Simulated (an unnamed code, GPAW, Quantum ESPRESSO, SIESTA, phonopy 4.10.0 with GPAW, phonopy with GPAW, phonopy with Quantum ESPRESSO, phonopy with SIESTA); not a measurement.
# N (P6_3/mmc): bases and programs for finite displacements, part 2 of 3

Aim: the phonons of N (P6_3/mmc) from the forces of several programs and bases.

Quantum ESPRESSO 7.5; DFT LDA, plane waves, GBRV ultrasoft pseudopotentials (first level; the others are named where they enter).

So far, highest frequency (cm⁻¹): step 5 (force constants by phonopy, Quantum ESPRESSO LDA (own cell)) 2413.

## Step 6: The level's own cell, GPAW LDA

A level has its own equilibrium cell, which is sought here; levels that aren't relaxed below take the first one's cell. Plane waves don't move with the atoms and converge with the cutoff; the PAW setups add fixed atomic parts.

This step: DFT LDA, scalar-relativistic, plane waves, GPAW PAW setups (GPAW 26.7.0).

relax.py

```python
import os
import numpy as np
from ase.io import read, write
from gpaw import GPAW, PW, FermiDirac
from ase.constraints import FixSymmetry
from ase.optimize import BFGS
from ase.filters import FrechetCellFilter

def calculator(label):
    return GPAW(mode=PW(850), xc='LDA', kpts={'size': (6, 6, 4), 'gamma': True}, occupations=FermiDirac(0.01),
                convergence={'forces': 1e-4, 'density': 1e-7}, maxiter=200, txt=label + '.txt')

atoms = read('POSCAR')
atoms.set_constraint(FixSymmetry(atoms, symprec=1e-3))
atoms.calc = calculator('relax')
opt = BFGS(FrechetCellFilter(atoms), trajectory='relax.traj')
if not opt.run(fmax=0.002, steps=80):
    raise RuntimeError('relaxation not converged')
print('cell', atoms.cell.cellpar().round(4), 'volume per atom', round(atoms.get_volume() / len(atoms), 4))
```

POSCAR

```
N 
 1.0000000000000000
     3.5028305010675518    0.0000000000000000    0.0000000000000000
    -1.7514152255337760    3.0335402135092311    0.0000000000000000
     0.0000000000000000    0.0000000000000000    6.8094941999999978
 N  
   4
Direct
  0.3333333333333333  0.6666666666666666  0.3308793000000000
  0.3333333333333333  0.6666666666666666  0.1691207000000000
  0.6666666666666666  0.3333333333333333  0.8308793000000000
  0.6666666666666666  0.3333333333333333  0.6691207000000000
```

Run with:

```
mpirun -n 4 gpaw python relax.py
```

The program printed:

```text
[clock times left out]
Step          Energy          fmax
BFGS:    0      -35.715874        0.871166
BFGS:    1      -35.653770        3.305315
BFGS:    2      -35.721179        0.072885
BFGS:    3      -35.721210        0.041482
BFGS:    4      -35.721086        0.081916
BFGS:    5      -35.720781        0.190115
[...]
BFGS:   17      -35.716337        0.016657
BFGS:   18      -35.715819        0.004272
BFGS:   19      -35.715693        0.000260
cell [  3.4137   3.4137   6.7543  90.      90.     120.    ] volume per atom 17.0411
cell [  3.4137   3.4137   6.7543  90.      90.     120.    ] volume per atom 17.0411
cell [  3.4137   3.4137   6.7543  90.      90.     120.    ] volume per atom 17.0411
cell [  3.4137   3.4137   6.7543  90.      90.     120.    ] volume per atom 17.0411
```

Relaxation path:

```
step  energy less that of the first step (eV)  largest force (eV/Å)  volume (Å³)
   1                                   0.0000                0.8712        72.36
   2                                   0.0621                3.3115        72.20
   3                                  -0.0053                0.0553        72.29
   4                                  -0.0053                0.0012        72.26
   5                                  -0.0052                0.0820        72.15
   6                                  -0.0049                0.1907        71.85
   7                                  -0.0040                0.3130        71.12
   8                                  -0.0019                0.3622        69.87
   9                                   0.0001                0.2443        68.80
  10                                   0.0005                0.0652        68.49
  11                                   0.0000                0.0005        68.60
  12                                  -0.0001                0.0054        68.64
  13                                  -0.0002                0.0102        68.69
  14                                  -0.0003                0.0153        68.78
  15                                  -0.0005                0.0247        68.81
  16                                  -0.0009                0.0474        68.85
  17                                  -0.0010                0.0436        68.70
  18                                  -0.0005                0.0168        68.38
  19                                   0.0001                0.0043        68.22
  20                                   0.0002                0.0003        68.16
```

```
conventional cell, symmetrised  before  after  change
                         a (Å)   3.503  3.414  -2.5 %
                         b (Å)   3.503  3.414  -2.5 %
                         c (Å)   6.809  6.754  -0.8 %
              volume (Å³/atom)   18.09  17.04  -5.8 %
```

The relaxed structure:

```
N
1.0
     3.41368    0.00000    0.00000
    -1.70684    2.95634    0.00000
     0.00000    0.00000    6.75431
N
4
Direct
  0.33333 0.66667 0.33109
  0.33333 0.66667 0.16891
  0.66667 0.33333 0.83109
  0.66667 0.33333 0.66891
```

Worked out from the results:

* volume per atom: 17.04 Å³

Its volume is 5.8 % below that of the first level, more than one functional should allow: the basis or the potentials of one of the two are at fault. The energy was lower at 72.3 Å³ than at the end (68.2 Å³): at this cutoff Pulay stress pulls the cell too small.

## Step 7: Forces on displaced supercells, GPAW LDA (own cell)

forces.py

```python
import os
import numpy as np
from ase.io import read, write
from gpaw import GPAW, PW, FermiDirac
from glob import glob
from ase.parallel import parprint, world

def calculator(label):
    return GPAW(mode=PW(650), xc='LDA', kpts={'size': (3, 3, 2), 'gamma': True}, occupations=FermiDirac(0.01),
                convergence={'forces': 1e-4, 'density': 1e-7}, maxiter=200, txt=label + '.txt')

forces = []
for name in sorted(glob('POSCAR-*')):
    atoms = read(name, format='vasp')
    atoms.calc = calculator(name.replace('POSCAR', 'disp'))
    forces.append(atoms.get_forces())
    parprint(name, 'energy', round(atoms.get_potential_energy(), 6), 'eV  largest force', round(float(abs(forces[-1]).max()), 5), 'eV/A', flush=True)
if world.rank == 0:
    np.save('forces.npy', np.array(forces))
```

POSCAR

```
N 
 1.0000000000000000
     3.4136833740901160    0.0000000000000000    0.0000000000000000
    -1.7068416870450580    2.9563365224386176    0.0000000000000000
     0.0000000000000000    0.0000000000000000    6.7543092999999983
 N  
   4
Direct
  0.3333333333333333  0.6666666666666667  0.3310856000000000
  0.3333333333333333  0.6666666666666667  0.1689144000000000
  0.6666666666666665  0.3333333333333334  0.8310856000000000
  0.6666666666666665  0.3333333333333334  0.6689144000000000
```

displace.py

```python
import phonopy
from phonopy.interface.calculator import read_crystal_structure, write_supercells_with_displacements

cell, info = read_crystal_structure('POSCAR', interface_mode='vasp')
ph = phonopy.Phonopy(cell, supercell_matrix=[2, 2, 2], primitive_matrix='P')
ph.generate_displacements(distance=0.01)
write_supercells_with_displacements('vasp', ph.supercell, ph.supercells_with_displacements)
ph.save('phonopy_disp.yaml')
print(len(ph.supercells_with_displacements), 'displaced supercells of', len(ph.supercell), 'atoms')
```

Run with:

```
python displace.py
mpirun -n 4 gpaw python forces.py
```

The program printed:

```text
POSCAR-001 energy -282.975864 eV  largest force 1.33361 eV/A
POSCAR-002 energy -282.976543 eV  largest force 1.31552 eV/A
```

Worked out from the results:

```
net force left over, by displaced cell : 3.00e-5, 3.10e-4 eV/Å
```

The largest force component is 1.3 eV/Å. The forces are taken at 650 eV, well under the cutoff of the relaxation, so they carry a larger basis error.

## Step 8: From forces to phonons, GPAW LDA (own cell)

phonons.py

```python
import numpy as np
import phonopy

ph = phonopy.load('phonopy_disp.yaml', produce_fc=False, is_nac=False)
f = np.load('forces.npy')
ph.forces = f - f.mean(axis=1, keepdims=True)
ph.produce_force_constants()
ph.symmetrize_force_constants()
ph.run_mesh([2, 2, 2], is_gamma_center=True)
for q, w, x in zip(ph.mesh.qpoints, ph.mesh.weights, ph.mesh.frequencies):
    print('q', np.round(q, 4), 'weight', w, 'THz', np.round(x, 3))
ph.run_mesh([15, 15, 15], is_gamma_center=True)
ph.run_thermal_properties(temperatures=[100, 300], cutoff_frequency=0.05)
for t, F, S, C in zip(*ph.thermal_properties.thermal_properties):
    print(f'T {t:.0f} K  F {F:.3f} kJ/mol  S {S:.3f} J/K/mol  Cv {C:.3f} J/K/mol')
```

Run with:

```
python phonons.py
```

The program printed:

```text
q [0. 0. 0.] weight 1 THz [-2.203 -2.203 -0.     0.     0.     2.803  2.803  3.368  3.707  3.707
 71.957 72.013]
q [-0.5  0.   0. ] weight 3 THz [-3.036 -2.786 -1.434  1.134  2.917  3.205  3.317  3.417  3.822  3.997
 71.914 71.916]
q [ 0.   0.  -0.5] weight 1 THz [-1.29  -1.29  -1.29  -1.29   2.482  2.482  3.236  3.236  3.236  3.236
 71.976 71.976]
q [-0.5  0.  -0.5] weight 3 THz [-1.642 -1.642  1.107  1.107  2.13   2.13   3.452  3.452  3.717  3.717
 71.906 71.906]
T 100 K  F 30.331 kJ/mol  S 53.300 J/K/mol  Cv 50.662 J/K/mol
T 300 K  F 12.564 kJ/mol  S 114.660 J/K/mol  Cv 58.624 J/K/mol
```

Worked out from the results:

* share of modes beyond 3i cm⁻¹ on the dense interpolated mesh: 0.2394
* lowest frequency on the path: -112.9 cm⁻¹
* highest optical zone-centre mode (no LO-TO term): 2402 cm⁻¹
* lowest optical zone-centre mode: -73.47 cm⁻¹
* lowest mode on the q mesh (acoustic ones at the zone centre apart): -101.3 cm⁻¹

No LO-TO term; unit eigenvectors of the mass-weighted matrix. Modes at Γ (negative means imaginary):

```
mode  frequency (cm⁻¹)
   1             -73.5
   2             -73.5
   3               0.0
   4               0.0
   5               0.0
   6              93.5
   7              93.5
   8             112.3
   9             123.7
  10             123.7
  11            2400.2
  12            2402.1
```

Frequencies (cm⁻¹) at each irreducible wavevector; negative means imaginary. Frequencies by wavevector:

```
q (fractions)  star  mode 1  mode 2  mode 3  mode 4  mode 10  mode 11  mode 12
        0 0 0     1  -73.47  -73.47       0       0    123.7     2400     2402
     -0.5 0 0     3  -101.3  -92.92  -47.83   37.84    133.3     2399     2399
     0 0 -0.5     1  -43.04  -43.04  -43.04  -43.04    107.9     2401     2401
  -0.5 0 -0.5     3  -54.78  -54.78   36.93   36.93      124     2399     2399
```

Phonopy, no LO-TO term. Phonon branches along the path, in cm⁻¹:

```
    point  branch 1  branch 2  branch 3  branch 4  branch 9  branch 10  branch 11  branch 12
        Γ       -74       -74         0         0       124        124       2400       2402
  halfway       -89       -84       -34        27       125        129       2399       2401
        M      -101       -93       -48        38       128        133       2399       2399
  halfway      -109       -83       -55        52       123        136       2399       2399
        K      -113       -69       -69        66       120        138       2398       2398
  halfway       -96       -82       -39        38       123        132       2399       2400
        Γ       -74       -74         0         0       124        124       2400       2402
  halfway       -65       -65       -20       -20       119        119       2400       2402
        A       -43       -43       -43       -43       108        108       2401       2401
  halfway       -49       -49       -13       -13       115        115       2400       2400
        L       -55       -55        37        37       124        124       2398       2398
  halfway       -52       -52        39        39       124        124       2398       2398
        H       -49       -49        44        44       125        125       2398       2398
  halfway       -49       -49        11        11       117        117       2399       2399
        A       -43       -43       -43       -43       108        108       2401       2401
jump to L       -55       -55        37        37       124        124       2398       2398
  halfway       -89       -74       -12        21       126        127       2399       2399
        M      -101       -93       -48        38       128        133       2399       2399
jump to H       -49       -49        44        44       125        125       2398       2398
  halfway       -97       -49       -49        53       121        133       2398       2398
        K      -113       -69       -69        66       120        138       2398       2398
```

The thermal lines of the log leave the imaginary modes out and are not taken as results.

The highest mode goes from 2413 cm⁻¹ in the first level to 2402 cm⁻¹, in a cell 5.8 % smaller.

## Step 9: The two compared: Quantum ESPRESSO LDA GBRV ultrasoft 45 (own cell) and GPAW LDA 650 (own cell)

Modes are matched by rank at each shared wavevector, so modes of unlike symmetry can be paired where their order differs.

Worked out from the results:

```yaml
root_mean_square_difference: 18.84 cm⁻¹
largest_difference: 57.51 cm⁻¹
root_mean_square_difference_on_the_path: 17.7 cm⁻¹
largest_difference_on_the_path: 59.2 cm⁻¹
```

The 12 of 45 modes that differ most. Frequencies side by side:

```
q (reciprocal lattice)  mode  Quantum ESPRESSO LDA GBRV ultrasoft 45 (own cell) (cm⁻¹)  GPAW LDA 650 (own cell) (cm⁻¹)
                 0 0 0     9                                                     100.2                           123.7
                 0 0 0    10                                                     100.2                           123.7
              -0.5 0 0     5                                                     78.73                           97.29
              -0.5 0 0     9                                                     107.2                           127.5
              -0.5 0 0    10                                                     110.8                           133.3
              0 0 -0.5     7                                                     89.66                           107.9
              0 0 -0.5     8                                                     89.66                           107.9
              0 0 -0.5     9                                                     89.66                           107.9
           -0.5 0 -0.5     3                                                    -20.58                           36.93
           -0.5 0 -0.5     4                                                    -20.58                           36.93
           -0.5 0 -0.5     9                                                     105.1                             124
           -0.5 0 -0.5    10                                                     105.1                             124
```

Lines: Quantum ESPRESSO LDA GBRV ultrasoft 45 (own cell). Phonon branches along the path, in cm⁻¹:

```
  point  branch 1  branch 2  branch 3  branch 4  branch 9  branch 10  branch 11  branch 12
      Γ       -86       -86         0         0       100        100       2411       2413
halfway       -97       -90       -36        21       104        106       2411       2412
      M      -105       -95       -49        30       107        111       2410       2410
halfway      -111       -85       -56        41       102        115       2410       2410
      K      -115       -71       -71        50       104        117       2410       2410
halfway      -101       -88       -41        29       101        109       2410       2412
      Γ       -86       -86         0         0       100        100       2411       2413
halfway       -78       -78       -27       -27        96         96       2412       2413
      A       -55       -55       -55       -55        90         90       2412       2412
halfway       -60       -60       -42       -42        98         98       2411       2411
      L       -64       -64       -21       -21       105        105       2410       2410
halfway       -63       -63        -9        -9       106        106       2410       2410
      H       -62       -62        31        31       107        107       2410       2410
halfway       -60       -60       -39       -39       100        100       2411       2411
      A       -55       -55       -55       -55        90         90       2412       2412
      L       -64       -64       -21       -21       105        105       2410       2410
halfway       -94       -80       -29       -17       106        106       2410       2410
      M      -105       -95       -49        30       107        111       2410       2410
      H       -62       -62        31        31       107        107       2410       2410
halfway      -101       -57       -57        33       104        113       2410       2410
      K      -115       -71       -71        50       104        117       2410       2410
```

The same for GPAW LDA 650 (own cell):

```
point  branch 1  branch 2  branch 3  branch 4  branch 9  branch 10  branch 11  branch 12
    Γ       -74       -74         0         0       124        124       2400       2402
    M      -101       -93       -48        38       128        133       2399       2399
    K      -113       -69       -69        66       120        138       2398       2398
    Γ       -74       -74         0         0       124        124       2400       2402
    A       -43       -43       -43       -43       108        108       2401       2401
    L       -55       -55        37        37       124        124       2398       2398
    H       -49       -49        44        44       125        125       2398       2398
    A       -43       -43       -43       -43       108        108       2401       2401
    L       -55       -55        37        37       124        124       2398       2398
    M      -101       -93       -48        38       128        133       2399       2399
    H       -49       -49        44        44       125        125       2398       2398
    K      -113       -69       -69        66       120        138       2398       2398
```

Differences on the mesh leave out the acoustic modes at Γ and count each listed wavevector once.

The largest difference on the solved modes is 57.5 cm⁻¹, 2.4 % of the first level's highest frequency, between 21i and 37 cm⁻¹ as paired by rank.

(Part 2 of 3 ends here.)

[Host names and launcher messages were left out of these logs when they were recorded.]

[Logs are printed without paths, hosts, clocks, repeated set-up lines and the standing remarks that a program may print on its own settings, such as how far it seeks lower states.]

[Hosts, paths, dates, database ids (printed as entryN), source tags and the programs' standing remarks are cut or masked in the printed files.]
